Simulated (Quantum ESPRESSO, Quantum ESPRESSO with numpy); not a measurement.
# SiC (Moissanite 3C): band edges against volume, part 3 of 3

How do the gap and the masses of SiC (Moissanite 3C) follow its volume? The cell was relaxed beforehand at this level; its volume lies 1.5 % over that of the starting entry.

Quantum ESPRESSO 7.5; DFT PBE, scalar-relativistic, plane waves, PseudoDojo norm-conserving pseudopotentials, table sr-pbe-0.4.1-standard.

So far, gap (eV): step 4 (band edges, V/V0 = 1) 1.38; step 10 (cell volume -4.0 %) 1.34; step 12 (cell volume +4.0 %) 1.41; step 14 (cell volume -6.0 %) 1.32; step 16 (cell volume +6.0 %) 1.42.

### 17. Cell, V/V0 = 0.91

The cell differs from the one that the last finished run ended in (a 3.157 → 3.001 Å, b 3.157 → 3.001 Å, c 3.157 → 3.001 Å).

Contents of scf.in:

```
&CONTROL
  calculation = 'scf'
  prefix      = 'x'
  outdir      = './tmp'
  pseudo_dir  = './pseudo'
  tprnfor     = .true.
  tstress     = .true.
/
&SYSTEM
  ibrav       = 0
  nat         = 2
  ntyp        = 2
  ecutwfc     = 82.0
  occupations = 'smearing'
  smearing    = 'gaussian'
  degauss     = 0.001
/
&ELECTRONS
  conv_thr         = 1.0d-10
  mixing_beta      = 0.7
  electron_maxstep = 100
/
ATOMIC_SPECIES
 Si     28.0850  Si.upf
 C      12.0110  C.upf
CELL_PARAMETERS angstrom
     0.000000000    2.121939065    2.121939065
     2.121939065    0.000000000    2.121939065
     2.121939065    2.121939065    0.000000000
ATOMIC_POSITIONS crystal
 Si     0.000000000   0.000000000   0.000000000
 C      0.750000000   0.750000000   0.750000000
K_POINTS automatic
 8 8 8 0 0 0
```

Launch:

```
$ OMP_NUM_THREADS=1 mpirun -n 4 pw.x -nk 4 -in scf.in > scf.out
```

What it wrote:

```text
[banner, memory and clock lines left out]
Program PWSCF v.7.5

     Message from routine setup:
     using ibrav=0 with symmetry is DISCOURAGED, use correct ibrav instead

     G-vector sticks info

     bravais-lattice index     =            0
     lattice parameter (alat)  =       5.6708  a.u.
     unit-cell volume          =     128.9512 (a.u.)^3
     number of atoms/cell      =            2
     number of atomic types    =            2
[...]
Total force =     0.000000     Total SCF correction =     0.000000

     Computing stress (Cartesian axis) and pressure

          total   stress  (Ry/bohr**3)                   (kbar)     P=      240.03
   0.00163169  -0.00000000   0.00000000          240.03       -0.00        0.00
  -0.00000000   0.00163169  -0.00000000           -0.00      240.03       -0.00
   0.00000000  -0.00000000   0.00163169            0.00       -0.00      240.03

     XML data file, charge density, pseudopotentials, collected wavefunctions
[key lines of the parts left out:]
!    total energy              =     -20.53052583 Ry
the Fermi energy is    10.9487 ev
convergence has been achieved in  11 iterations
```

The job ended after 3.6 s (4 MPI ranks of Intel Xeon 6975P-C (Granite Rapids), shared host; peak memory 0.16 GiB).

The pressure is 24.00 GPa.

The run ends at a pressure of 24.00 GPa.

### 18. Band edges, V/V0 = 0.91

Contents of bands.in:

```
&CONTROL
  verbosity = 'high'
  calculation = 'bands'
  prefix      = 'x'
  outdir      = './tmp'
  pseudo_dir  = './pseudo'
/
&SYSTEM
  nbnd = 12
  ibrav       = 0
  nat         = 2
  ntyp        = 2
  ecutwfc     = 82.0
  occupations = 'smearing'
  smearing    = 'gaussian'
  degauss     = 0.001
/
&ELECTRONS
  diago_full_acc = .true.
  diago_thr_init = 1.0d-9
  conv_thr         = 1.0d-10
  mixing_beta      = 0.7
  electron_maxstep = 100
/
ATOMIC_SPECIES
 Si     28.0850  Si.upf
 C      12.0110  C.upf
CELL_PARAMETERS angstrom
     0.000000000    2.121939065    2.121939065
     2.121939065    0.000000000    2.121939065
     2.121939065    2.121939065    0.000000000
ATOMIC_POSITIONS crystal
 Si     0.000000000   0.000000000   0.000000000
 C      0.750000000   0.750000000   0.750000000
K_POINTS crystal
 106
   0.000000000  0.500000000  0.500000000 1
   0.000000000  0.513508684  0.513508684 1
   0.013508684  0.500000000  0.513508684 1
   0.013508684  0.513508684  0.500000000 1
   0.009552082  0.509552082  0.519104164 1
  -0.009552082  0.509552082  0.500000000 1
   0.009552082  0.519104164  0.509552082 1
  -0.009552082  0.500000000  0.509552082 1
      [... 98 more points cut here ...]
```

Launch:

```
$ OMP_NUM_THREADS=1 mpirun -n 4 pw.x -nk 4 -in bands.in > bands.out
```

What it wrote:

```text
[banner, memory and clock lines left out]
Program PWSCF v.7.5

     Atomic positions and unit cell read from directory:
     ./tmp/x.save/

     Message from routine setup:
     using ibrav=0 with symmetry is DISCOURAGED, use correct ibrav instead

     G-vector sticks info

     bravais-lattice index     =            0
     lattice parameter (alat)  =       5.6708  a.u.
     unit-cell volume          =     128.9512 (a.u.)^3
     number of atoms/cell      =            2
     number of atomic types    =            2
     number of electrons       =         8.00
[...]
26.3822  31.3763  33.9881  33.9881

          k = 0.7071 0.0191-0.0000 (  1612 PWs)   bands (ev):

    -0.1190   2.4633   7.1616   7.1643  11.8397  15.1734  25.4343  25.4689
    26.3793  31.3432  33.9389  34.0447

          k = 0.7071-0.0000 0.0191 (  1612 PWs)   bands (ev):

    -0.1190   2.4633   7.1616   7.1643  11.8397  15.1734  25.4343  25.4689
    26.3793  31.3432  33.9389  34.0447

     [... levels at further points cut ...]
          k = 0.0083-0.0083-0.0083 (  1639 PWs)   bands (ev):

    -5.5211  10.5102  10.5240  10.5240  17.6985  18.4132  18.4152  18.4152
    25.5184  25.5184  28.2166  28.4963

     XML data file, pseudopotentials, collected wavefunctions
```

It took 6.1 s on 4 MPI ranks; peak memory 0.16 GiB.

Principal masses from central differences at 0.008 and 0.03 1/Å; none where several bands meet, where no mass tensor could be fitted or where the gap at the point is too small for a parabola; 0.04 and 0.08 1/Å away from Γ, extrapolated to zero step, since the plane-wave count jumps with k. Band extrema:

| band | point | k1 | k2 | k3 | valleys in the zone | degeneracy | E - E_VBM (eV) | direct gap there (eV) | m1 (m_e) | m2 (m_e) | m3 (m_e) | DOS mass of one valley (m_e) | conductivity mass (m_e) | non-parabolicity (1/eV) |
| --- | --- | --- | --- | --- | --- | --- | --- | --- | --- | --- | --- | --- | --- | --- |
| conduction | X | 0 | 0.5 | 0.5 | 3 | 1 | 1.286 | 4.633 | 0.221 | 0.221 | 0.65 | 0.316 | 0.283 | - |
| valence | Γ | 0 | 0 | 0 | 1 | 3 | 0 | 7.166 | - | - | - | - | - | - |

The gap is 1.286 eV, -89 meV against the first member of the series.

### 19. Cell, V/V0 = 0.88

The cell differs from the one that the last finished run ended in (a 3.001 → 2.968 Å, b 3.001 → 2.968 Å, c 3.001 → 2.968 Å).

scf.in: that of step 17 with these lines changed.

```diff
@@ -26,5 +26,5 @@
 CELL_PARAMETERS angstrom
-     0.000000000    2.121939065    2.121939065
-     2.121939065    0.000000000    2.121939065
-     2.121939065    2.121939065    0.000000000
+     0.000000000    2.098360012    2.098360012
+     2.098360012    0.000000000    2.098360012
+     2.098360012    2.098360012    0.000000000
 ATOMIC_POSITIONS crystal
```

Launch:

```
$ OMP_NUM_THREADS=1 mpirun -n 4 pw.x -nk 4 -in scf.in > scf.out
```

What it wrote:

```text
[banner, memory and clock lines left out]
Program PWSCF v.7.5

     Message from routine setup:
     using ibrav=0 with symmetry is DISCOURAGED, use correct ibrav instead

     G-vector sticks info

     bravais-lattice index     =            0
     lattice parameter (alat)  =       5.6078  a.u.
     unit-cell volume          =     124.7000 (a.u.)^3
     number of atoms/cell      =            2
     number of atomic types    =            2
[...]
Total force =     0.000000     Total SCF correction =     0.000000

     Computing stress (Cartesian axis) and pressure

          total   stress  (Ry/bohr**3)                   (kbar)     P=      346.77
   0.00235728   0.00000000   0.00000000          346.77        0.00        0.00
   0.00000000   0.00235728   0.00000000            0.00      346.77        0.00
   0.00000000  -0.00000000   0.00235728            0.00       -0.00      346.77

     XML data file, charge density, pseudopotentials, collected wavefunctions
[key lines of the parts left out:]
!    total energy              =     -20.52206105 Ry
the Fermi energy is    11.4860 ev
convergence has been achieved in  11 iterations
```

Elapsed: 3.4 s, on 4 MPI ranks; peak memory 0.16 GiB.

The pressure is 34.68 GPa.

The run ends at a pressure of 34.68 GPa.

### 20. Band edges, V/V0 = 0.88

Contents of bands.in:

```
&CONTROL
  verbosity = 'high'
  calculation = 'bands'
  prefix      = 'x'
  outdir      = './tmp'
  pseudo_dir  = './pseudo'
/
&SYSTEM
  nbnd = 12
  ibrav       = 0
  nat         = 2
  ntyp        = 2
  ecutwfc     = 82.0
  occupations = 'smearing'
  smearing    = 'gaussian'
  degauss     = 0.001
/
&ELECTRONS
  diago_full_acc = .true.
  diago_thr_init = 1.0d-9
  conv_thr         = 1.0d-10
  mixing_beta      = 0.7
  electron_maxstep = 100
/
ATOMIC_SPECIES
 Si     28.0850  Si.upf
 C      12.0110  C.upf
CELL_PARAMETERS angstrom
     0.000000000    2.098360012    2.098360012
     2.098360012    0.000000000    2.098360012
     2.098360012    2.098360012    0.000000000
ATOMIC_POSITIONS crystal
 Si     0.000000000   0.000000000   0.000000000
 C      0.750000000   0.750000000   0.750000000
K_POINTS crystal
 106
   0.000000000  0.500000000  0.500000000 1
   0.000000000  0.513358575  0.513358575 1
   0.013358575  0.500000000  0.513358575 1
   0.013358575  0.513358575  0.500000000 1
   0.009445939  0.509445939  0.518891878 1
  -0.009445939  0.509445939  0.500000000 1
   0.009445939  0.518891878  0.509445939 1
  -0.009445939  0.500000000  0.509445939 1
      [... 98 more points cut here ...]
```

Launch:

```
$ OMP_NUM_THREADS=1 mpirun -n 4 pw.x -nk 4 -in bands.in > bands.out
```

What it wrote:

```text
[banner, memory and clock lines left out]
Program PWSCF v.7.5

     Atomic positions and unit cell read from directory:
     ./tmp/x.save/

     Message from routine setup:
     using ibrav=0 with symmetry is DISCOURAGED, use correct ibrav instead

     G-vector sticks info

     bravais-lattice index     =            0
     lattice parameter (alat)  =       5.6078  a.u.
     unit-cell volume          =     124.7000 (a.u.)^3
     number of atoms/cell      =            2
     number of atomic types    =            2
     number of electrons       =         8.00
[...]
27.3251  32.1968  34.9843  34.9843

          k = 0.7071 0.0189-0.0000 (  1588 PWs)   bands (ev):

     0.2240   2.7969   7.5477   7.5507  12.2575  15.7537  26.2919  26.3271
    27.3218  32.1661  34.9426  35.0393

          k = 0.7071 0.0000 0.0189 (  1588 PWs)   bands (ev):

     0.2240   2.7969   7.5477   7.5507  12.2575  15.7537  26.2919  26.3271
    27.3218  32.1661  34.9426  35.0393

     [... levels at further points cut ...]
          k = 0.0082-0.0082-0.0082 (  1480 PWs)   bands (ev):

    -5.3475  10.9625  10.9761  10.9761  18.5507  19.1216  19.1228  19.1228
    26.1830  26.1830  29.1147  29.2390

     XML data file, pseudopotentials, collected wavefunctions
```

The job ended after 7.2 s (4 MPI ranks; peak memory 0.16 GiB; 27 s of CPU time).

Principal masses from central differences at 0.008 and 0.03 1/Å; none where several bands meet, where no mass tensor could be fitted or where the gap at the point is too small for a parabola; 0.04 and 0.08 1/Å away from Γ, extrapolated to zero step, since the plane-wave count jumps with k. Band extrema:

| band | point | k1 | k2 | k3 | valleys in the zone | degeneracy | E - E_VBM (eV) | direct gap there (eV) | m1 (m_e) | m2 (m_e) | m3 (m_e) | DOS mass of one valley (m_e) | conductivity mass (m_e) | non-parabolicity (1/eV) |
| --- | --- | --- | --- | --- | --- | --- | --- | --- | --- | --- | --- | --- | --- | --- |
| conduction | X | 0 | 0.5 | 0.5 | 3 | 1 | 1.252 | 4.665 | 0.218 | 0.218 | 0.643 | 0.313 | 0.28 | - |
| valence | Γ | 0 | 0 | 0 | 1 | 3 | 0 | 7.567 | - | - | - | - | - | - |

The gap is 1.252 eV, -123 meV against the first member of the series.

### 21. The series

This step: DFT PBE, scalar-relativistic, plane waves, PseudoDojo norm-conserving pseudopotentials, table sr-pbe-0.4.1-standard (Quantum ESPRESSO with numpy post-processing).

Volume imposed; symmetry fixes shape and sites; hole masses are thermal values and scatter by a few per cent. Series, by row:

| V/V0 | strain of the first free axis | strain of the second free axis | pressure (GPa) | volume (Å³/atom) | gap (eV) | VBM | CBM | electron conductivity mass (m_e) | hole conductivity mass (m_e) |
| --- | --- | --- | --- | --- | --- | --- | --- | --- | --- |
| 0.88 | - | - | 34.68 | 9.239 | 1.252 | Γ | X | 0.28 | 0.509 |
| 0.91 | - | - | 24 | 9.554 | 1.286 | Γ | X | 0.283 | 0.519 |
| 0.94 | - | - | 14.8 | 9.869 | 1.318 | Γ | X | 0.286 | 0.529 |
| 0.96 | - | - | 9.38 | 10.08 | 1.338 | Γ | X | 0.288 | 0.536 |
| 0.98 | - | - | 4.47 | 10.29 | 1.357 | Γ | X | 0.291 | 0.541 |
| 1 | - | - | 0.01 | 10.5 | 1.375 | Γ | X | 0.293 | 0.547 |
| 1.02 | - | - | -4.02 | 10.71 | 1.392 | Γ | X | 0.295 | 0.552 |
| 1.04 | - | - | -7.68 | 10.92 | 1.408 | Γ | X | 0.297 | 0.559 |
| 1.06 | - | - | -10.99 | 11.13 | 1.424 | Γ | X | 0.299 | 0.565 |

### 22. Outcome

```
V/V0 = 0.88 : gap 1.252 eV, electron conductivity mass 0.28 mₑ, pressure 34.7 GPa
V/V0 = 0.91 : gap 1.286 eV, electron conductivity mass 0.283 mₑ, pressure 24.0 GPa
V/V0 = 0.94 : gap 1.318 eV, electron conductivity mass 0.286 mₑ, pressure 14.8 GPa
V/V0 = 0.96 : gap 1.338 eV, electron conductivity mass 0.288 mₑ, pressure 9.4 GPa
V/V0 = 0.98 : gap 1.357 eV, electron conductivity mass 0.291 mₑ, pressure 4.5 GPa
V/V0 = 1    : gap 1.375 eV, electron conductivity mass 0.293 mₑ, pressure 0.0 GPa
V/V0 = 1.02 : gap 1.392 eV, electron conductivity mass 0.295 mₑ, pressure -4.0 GPa
V/V0 = 1.04 : gap 1.408 eV, electron conductivity mass 0.297 mₑ, pressure -7.7 GPa
V/V0 = 1.06 : gap 1.424 eV, electron conductivity mass 0.299 mₑ, pressure -11.0 GPa
```

In words: A parabola through the 5 volumes nearest rest with the conduction minimum at X gives dE_g/dlnV = 0.88 eV at V/V0 = 1, and the pressures give a bulk modulus of 212 GPa there, so the gap moves by -4 meV/GPa. The structure type is kept, and no dislocations or phase changes relieve the strain. Masses in the series are curvatures where the edge is a single band and thermal averages where it is degenerate or crowded, so they are not all alike in kind. Semilocal functionals usually give gaps that are too small, and light masses that are too light along with them. Without spin–orbit coupling the valence top is threefold; the coupling would split off one band and change the heavy-hole masses.

[Launcher and loader lines and one remark on files are left out of these logs.]

[Logs are printed without paths, hosts, clocks, repeated set-up lines and the standing remarks that a program may print on its own settings, such as how far it seeks lower states.]

[Hosts, paths, dates, database ids (printed as entryN), source tags and the programs' standing remarks are cut or masked in the printed files.]
